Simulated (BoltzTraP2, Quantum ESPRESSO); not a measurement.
# Carriers in BP, part 2 of 5

Aim: where do the bands of BP have their extrema, how heavy are electrons and holes, and what Seebeck coefficient follows?

Quantum ESPRESSO 7.5; DFT LDA, scalar-relativistic, plane waves, PseudoDojo norm-conserving pseudopotentials.

So far, gap on the ground-state mesh (eV): step 2 (a first look on a coarse mesh) 1.31.

### Step 3. Ground state

The self-consistent density of the unstrained cell, on which its band runs build.

Input file scf.in:

```
&control
   calculation = 'scf'
   prefix = 'x'
   outdir = './tmp'
   pseudo_dir = './pseudo'
   tprnfor = .true.
   tstress = .true.
/
&system
   ibrav = 0
   nat = 2
   ntyp = 2
   ecutwfc = 76.0
   occupations = 'fixed'
   nbnd = 6
/
&electrons
   conv_thr = 1.0d-12
   mixing_beta = 0.7
   electron_maxstep = 100
/
ATOMIC_SPECIES
 B      10.8100  B.upf
 P      30.9738  P.upf
CELL_PARAMETERS angstrom
     0.000000000    2.269000000    2.269000000
     2.269000000    0.000000000    2.269000000
     2.269000000    2.269000000    0.000000000
ATOMIC_POSITIONS crystal
 B      0.000000000   0.000000000   0.000000000
 P      0.750000000   0.750000000   0.750000000
K_POINTS automatic
 10 10 10 0 0 0
```

The run is started by

```
> OMP_NUM_THREADS=1 mpirun -n 8 pw.x -nk 8 -in scf.in > scf.out
```

Log:

```text
[banner, memory and clock lines left out]
Program PWSCF v.7.5

     Message from routine setup:
     using ibrav=0 with symmetry is DISCOURAGED, use correct ibrav instead

     G-vector sticks info

     bravais-lattice index     =            0
     lattice parameter (alat)  =       6.0638  a.u.
     unit-cell volume          =     157.6631 (a.u.)^3
     number of atoms/cell      =            2
     number of atomic types    =            2
     number of electrons       =         8.00
     number of Kohn-Sham states=            6
     kinetic-energy cutoff     =      76.0000  Ry
     charge density cutoff     =     304.0000  Ry
     scf convergence threshold =      1.0E-12
     mixing beta               =       0.7000
     number of iterations used =            8  plain     mixing
     Exchange-correlation= SLA  PW   NOGX NOGC
                           (   1   4   0   0   0   0   0)

     celldm(1)=   6.063849  celldm(2)=   0.000000  celldm(3)=   0.000000
     celldm(4)=   0.000000  celldm(5)=   0.000000  celldm(6)=   0.000000

     crystal axes: (cart. coord. in units of alat)
               a(1) = (   0.000000   0.707107   0.707107 )
               a(2) = (   0.707107   0.000000   0.707107 )
               a(3) = (   0.707107   0.707107   0.000000 )

     reciprocal axes: (cart. coord. in units 2 pi/alat)
               b(1) = ( -0.707107  0.707107  0.707107 )
               b(2) = (  0.707107 -0.707107  0.707107 )
               b(3) = (  0.707107  0.707107 -0.707107 )

     PseudoPot. # 1 for B  read from file:
     ./pseudo/B.upf
     Pseudo is Norm-conserving + core correction, Zval =  3.0
     Using radial grid of 1498 points,  4 beta functions with:
                l(1) =   0
                l(2) =   0
                l(3) =   1
                l(4) =   1

     PseudoPot. # 2 for P  read from file:
     ./pseudo/P.upf
     Pseudo is Norm-conserving + core correction, Zval =  5.0
     Using radial grid of 1298 points,  6 beta functions with:
                l(1) =   0
                l(2) =   0
                l(3) =   1
                l(4) =   1
                l(5) =   2
                l(6) =   2

     atomic species   valence    mass     pseudopotential
     B                 3.00    10.81000     B ( 1.00)
     P                 5.00    30.97380     P ( 1.00)

     24 Sym. Ops. (no inversion) found

   Cartesian axes

     site n.     atom                  positions (alat units)
         1        B      tau(   1) = (   0.0000000   0.0000000   0.0000000  )
         2        P      tau(   2) = (   1.0606602   1.0606602   1.0606602  )

     number of k points=    47
                       cart. coord. in units 2pi/alat
        k(    1) = (   0.0000000   0.0000000   0.0000000), wk =   0.0020000
        k(    2) = (   0.0707107   0.0707107  -0.0707107), wk =   0.0160000
        k(    3) = (   0.1414214   0.1414214  -0.1414214), wk =   0.0160000
        k(    4) = (   0.2121320   0.2121320  -0.2121320), wk =   0.0160000
        k(    5) = (   0.2828427   0.2828427  -0.2828427), wk =   0.0160000
        k(    6) = (  -0.3535534  -0.3535534   0.3535534), wk =   0.0080000
        k(    7) = (   0.1414214  -0.0000000   0.0000000), wk =   0.0120000
        k(    8) = (   0.2121320   0.0707107  -0.0707107), wk =   0.0480000
        k(    9) = (   0.2828427   0.1414214  -0.1414214), wk =   0.0480000
        k(   10) = (   0.3535534   0.2121320  -0.2121320), wk =   0.0480000
        k(   11) = (  -0.2828427  -0.4242641   0.4242641), wk =   0.0480000
        k(   12) = (  -0.2121320  -0.3535534   0.3535534), wk =   0.0480000
        k(   13) = (  -0.1414214  -0.2828427   0.2828427), wk =   0.0480000
        k(   14) = (  -0.0707107  -0.2121320   0.2121320), wk =   0.0480000
        k(   15) = (   0.0000000  -0.1414214   0.1414214), wk =   0.0240000
        k(   16) = (   0.2828427  -0.0000000   0.0000000), wk =   0.0120000
[...]
k(   40) = (   0.0000000  -0.2828427   0.4242641), wk =   0.0480000
        k(   41) = (  -0.1414214  -0.5656854   0.7071068), wk =   0.0480000
        k(   42) = (  -0.0707107  -0.4949747   0.6363961), wk =   0.0960000
        k(   43) = (   0.0000000  -0.4242641   0.5656854), wk =   0.0480000
        k(   44) = (  -0.7071068   0.1414214   0.0000000), wk =   0.0240000
        k(   45) = (  -0.1414214  -0.4242641   0.7071068), wk =   0.0480000
        k(   46) = (  -0.0707107  -0.3535534   0.6363961), wk =   0.0480000
        k(   47) = (  -0.7071068   0.2828427   0.0000000), wk =   0.0240000

     Dense  grid:    14163 G-vectors     FFT dimensions: (  36,  36,  36)

     Initial potential from superposition of free atoms

     starting charge       7.9997, renormalised to       8.0000
     Starting wfcs are    8 randomized atomic wfcs

     per-process dynamical memory:    13.7 Mb

     Self-consistent Calculation

     iteration #  1     ecut=    76.00 Ry     beta= 0.70
     Davidson diagonalization with overlap
     ethr =  1.00E-02,  avg # of iterations =  4.2

     total energy              =     -19.85398313 Ry
     estimated scf accuracy    <       0.15528044 Ry

     iteration #  2     ecut=    76.00 Ry     beta= 0.70
     Davidson diagonalization with overlap
     ethr =  1.94E-03,  avg # of iterations =  2.0

     total energy              =     -19.88706754 Ry
     estimated scf accuracy    <       0.02290975 Ry

     iteration #  3     ecut=    76.00 Ry     beta= 0.70
     Davidson diagonalization with overlap
     ethr =  2.86E-04,  avg # of iterations =  2.0

     total energy              =     -19.89075683 Ry
     estimated scf accuracy    <       0.00043709 Ry

     iteration #  4     ecut=    76.00 Ry     beta= 0.70
     Davidson diagonalization with overlap
     ethr =  5.46E-06,  avg # of iterations =  6.7

     total energy              =     -19.89101822 Ry
     estimated scf accuracy    <       0.00016363 Ry

     iteration #  5     ecut=    76.00 Ry     beta= 0.70
     Davidson diagonalization with overlap
     ethr =  2.05E-06,  avg # of iterations =  2.3

     total energy              =     -19.89106127 Ry
     estimated scf accuracy    <       0.00000746 Ry

     iteration #  6     ecut=    76.00 Ry     beta= 0.70
     Davidson diagonalization with overlap
     ethr =  9.33E-08,  avg # of iterations =  1.9

     total energy              =     -19.89106286 Ry
     estimated scf accuracy    <       0.00000002 Ry

     iteration #  7     ecut=    76.00 Ry     beta= 0.70
     Davidson diagonalization with overlap
     ethr =  2.79E-10,  avg # of iterations =  5.6

     total energy              =     -19.89106297 Ry
     estimated scf accuracy    <          2.0E-09 Ry

     iteration #  8     ecut=    76.00 Ry     beta= 0.70
     Davidson diagonalization with overlap
     ethr =  2.48E-11,  avg # of iterations =  2.4

     total energy              =     -19.89106297 Ry
     estimated scf accuracy    <          7.7E-12 Ry

     iteration #  9     ecut=    76.00 Ry     beta= 0.70
     Davidson diagonalization with overlap
     ethr =  1.00E-13,  avg # of iterations =  6.0

     total energy              =     -19.89106297 Ry
     estimated scf accuracy    <          6.2E-11 Ry

     iteration # 10     ecut=    76.00 Ry     beta= 0.70
     Davidson diagonalization with overlap
     ethr =  1.00E-13,  avg # of iterations =  3.3

     total energy              =     -19.89106297 Ry
     estimated scf accuracy    <          1.7E-12 Ry

     iteration # 11     ecut=    76.00 Ry     beta= 0.70
     Davidson diagonalization with overlap
     ethr =  1.00E-13,  avg # of iterations =  1.0

     End of self-consistent calculation

          k = 0.0000 0.0000 0.0000 (  1807 PWs)   bands (ev):

    -6.3752   9.0222   9.0222   9.0222  12.4090  12.4090

          k = 0.0707 0.0707-0.0707 (  1783 PWs)   bands (ev):

    -6.1952   7.7322   8.7294   8.7294  12.8132  12.8139

          k = 0.1414 0.1414-0.1414 (  1781 PWs)   bands (ev):

    -5.6621   5.4018   8.1737   8.1737  13.0243  13.5255

          k = 0.2121 0.2121-0.2121 (  1775 PWs)   bands (ev):

    -4.8053   3.0484   7.6872   7.6872  12.9396  13.8512

          k = 0.2828 0.2828-0.2828 (  1763 PWs)   bands (ev):

    -3.7364   1.0292   7.3788   7.3788  12.8324  13.7821

          k =-0.3536-0.3536 0.3536 (  1772 PWs)   bands (ev):

    -3.0465   0.0156   7.2746   7.2746  12.7906  13.7072

          k = 0.1414-0.0000 0.0000 (  1780 PWs)   bands (ev):

    -6.1351   8.1829   8.1829   8.2495  11.9634  13.5068

          k = 0.2121 0.0707-0.0707 (  1775 PWs)   bands (ev):

    -5.7192   6.2083   7.5559   8.0263  12.1205  14.1178

          k = 0.2828 0.1414-0.1414 (  1769 PWs)   bands (ev):

    -4.9670   3.8904   7.0957   7.4534  12.6017  14.2463

          k = 0.3536 0.2121-0.2121 (  1770 PWs)   bands (ev):

    -3.9480   1.7572   6.8811   6.8855  12.7477  14.1882

          k =-0.2828-0.4243 0.4243 (  1760 PWs)   bands (ev):

    -3.0002   0.2846   6.4683   6.9255  12.8261  14.1253

          k =-0.2121-0.3536 0.3536 (  1767 PWs)   bands (ev):

    -3.2546   0.6466   6.2654   7.2102  13.0326  14.1468

          k =-0.1414-0.2828 0.2828 (  1771 PWs)   bands (ev):

    -4.3094   2.4332   6.3145   7.6909  13.2995  13.9523

          k =-0.0707-0.2121 0.2121 (  1777 PWs)   bands (ev):

    -5.2537   4.6597   6.6403   8.2783  13.4467  13.5105

          k = 0.0000-0.1414 0.1414 (  1771 PWs)   bands (ev):

    -5.8972   6.7776   7.3822   8.7573  12.8848  13.1933

          k = 0.2828-0.0000 0.0000 (  1784 PWs)   bands (ev):

    -5.4223   6.4537   6.8740   6.8740  11.1585  15.5634

          k = 0.3536 0.0707-0.0707 (  1764 PWs)   bands (ev):

[...]
k = 0.4243 0.1414-0.1414 (  1765 PWs)   bands (ev):

[...]
k =-0.2121-0.4950 0.4950 (  1768 PWs)   bands (ev):

[...]
k =-0.1414-0.4243 0.4243 (  1774 PWs)   bands (ev):

[...]
k =-0.0707-0.3536 0.3536 (  1768 PWs)   bands (ev):

[...]
k = 0.0000-0.2828 0.2828 (  1769 PWs)   bands (ev):

[...]
k = 0.4243 0.0000-0.0000 (  1744 PWs)   bands (ev):

[...]
k = 0.4950 0.0707-0.0707 (  1751 PWs)   bands (ev):

[...]
k =-0.1414-0.5657 0.5657 (  1764 PWs)   bands (ev):

[...]
k =-0.0707-0.4950 0.4950 (  1757 PWs)   bands (ev):

[...]
k =-0.0000-0.4243 0.4243 (  1778 PWs)   bands (ev):

[...]
k = 0.5657-0.0000 0.0000 (  1756 PWs)   bands (ev):

[...]
k =-0.0707-0.6364 0.6364 (  1748 PWs)   bands (ev):

[...]
k = 0.0000-0.5657 0.5657 (  1748 PWs)   bands (ev):

[...]
k =-0.7071 0.0000 0.0000 (  1756 PWs)   bands (ev):

[...]
k = 0.2828 0.1414 0.0000 (  1774 PWs)   bands (ev):

[...]
k = 0.3536 0.2121-0.0707 (  1770 PWs)   bands (ev):

[...]
k =-0.2828-0.4243 0.5657 (  1766 PWs)   bands (ev):

[...]
k =-0.2121-0.3536 0.4950 (  1764 PWs)   bands (ev):

[...]
k = 0.4243 0.1414-0.0000 (  1759 PWs)   bands (ev):

[...]
k =-0.2121-0.4950 0.6364 (  1760 PWs)   bands (ev):

[...]
k =-0.1414-0.4243 0.5657 (  1759 PWs)   bands (ev):

[...]
k =-0.0707-0.3536 0.4950 (  1763 PWs)   bands (ev):

[...]
k = 0.0000-0.2828 0.4243 (  1775 PWs)   bands (ev):

[...]
k =-0.1414-0.5657 0.7071 (  1758 PWs)   bands (ev):

[...]
k =-0.0707-0.4950 0.6364 (  1755 PWs)   bands (ev):

[...]
k = 0.0000-0.4243 0.5657 (  1757 PWs)   bands (ev):

    -1.6582   1.1562   2.7518   5.1457  12.3177  16.1496

          k =-0.7071 0.1414 0.0000 (  1750 PWs)   bands (ev):

    -1.4603   0.6896   4.3374   4.3706  11.3839  11.7407

          k =-0.1414-0.4243 0.7071 (  1751 PWs)   bands (ev):

    -2.1326   1.6121   3.3708   4.7211  13.5604  14.6241

          k =-0.0707-0.3536 0.6364 (  1762 PWs)   bands (ev):

    -1.5708   1.1322   3.1233   4.3467  13.8392  15.1740

          k =-0.7071 0.2828 0.0000 (  1760 PWs)   bands (ev):

    -1.2992   1.0139   3.4875   3.6479  13.5723  14.3468

     highest occupied, lowest unoccupied level (ev):     9.0222   10.2232

!    total energy              =     -19.89106297 Ry
     estimated scf accuracy    <          1.6E-13 Ry

     The total energy is the sum of the following terms:
     one-electron contribution =       6.47689494 Ry
     hartree contribution      =       1.25613504 Ry
     xc contribution           =      -6.64085341 Ry
     ewald contribution        =     -20.98323954 Ry

     convergence has been achieved in  11 iterations

     Forces acting on atoms (cartesian axes, Ry/au):

     atom    1 type  1   force =     0.00000000    0.00000000    0.00000000
     atom    2 type  2   force =     0.00000000    0.00000000    0.00000000

     Total force =     0.000000     Total SCF correction =     0.000000

     Computing stress (Cartesian axis) and pressure

          total   stress  (Ry/bohr**3)                   (kbar)     P=      -55.92
  -0.00038014   0.00000000   0.00000000          -55.92        0.00        0.00
   0.00000000  -0.00038014  -0.00000000            0.00      -55.92       -0.00
   0.00000000  -0.00000000  -0.00038014            0.00       -0.00      -55.92

     XML data file, charge density, pseudopotentials, collected wavefunctions
```

The job ended after 2.7 s (8 MPI ranks of Arm Neoverse V1, shared host; peak memory 0.08 GiB; 21 s of CPU time).

This step gave:

- free energy: -270.6317 eV
- energy per atom: -135.3158 eV
- pressure: -5.592 GPa
- gap on the ground-state mesh: 1.201 eV

At this level the gap is 1.20 eV on the k-mesh of the self-consistent run, which can miss the band edges.

(Part 2 of 5 ends here.)

[Launcher and loader lines and one remark on files are left out of these logs.]

[Logs are printed without paths, hosts, clocks, repeated set-up lines and the standing remarks that a program may print on its own settings, such as how far it seeks lower states.]

[Hosts, paths, dates, database ids (printed as entryN), source tags and the programs' standing remarks are cut or masked in the printed files.]
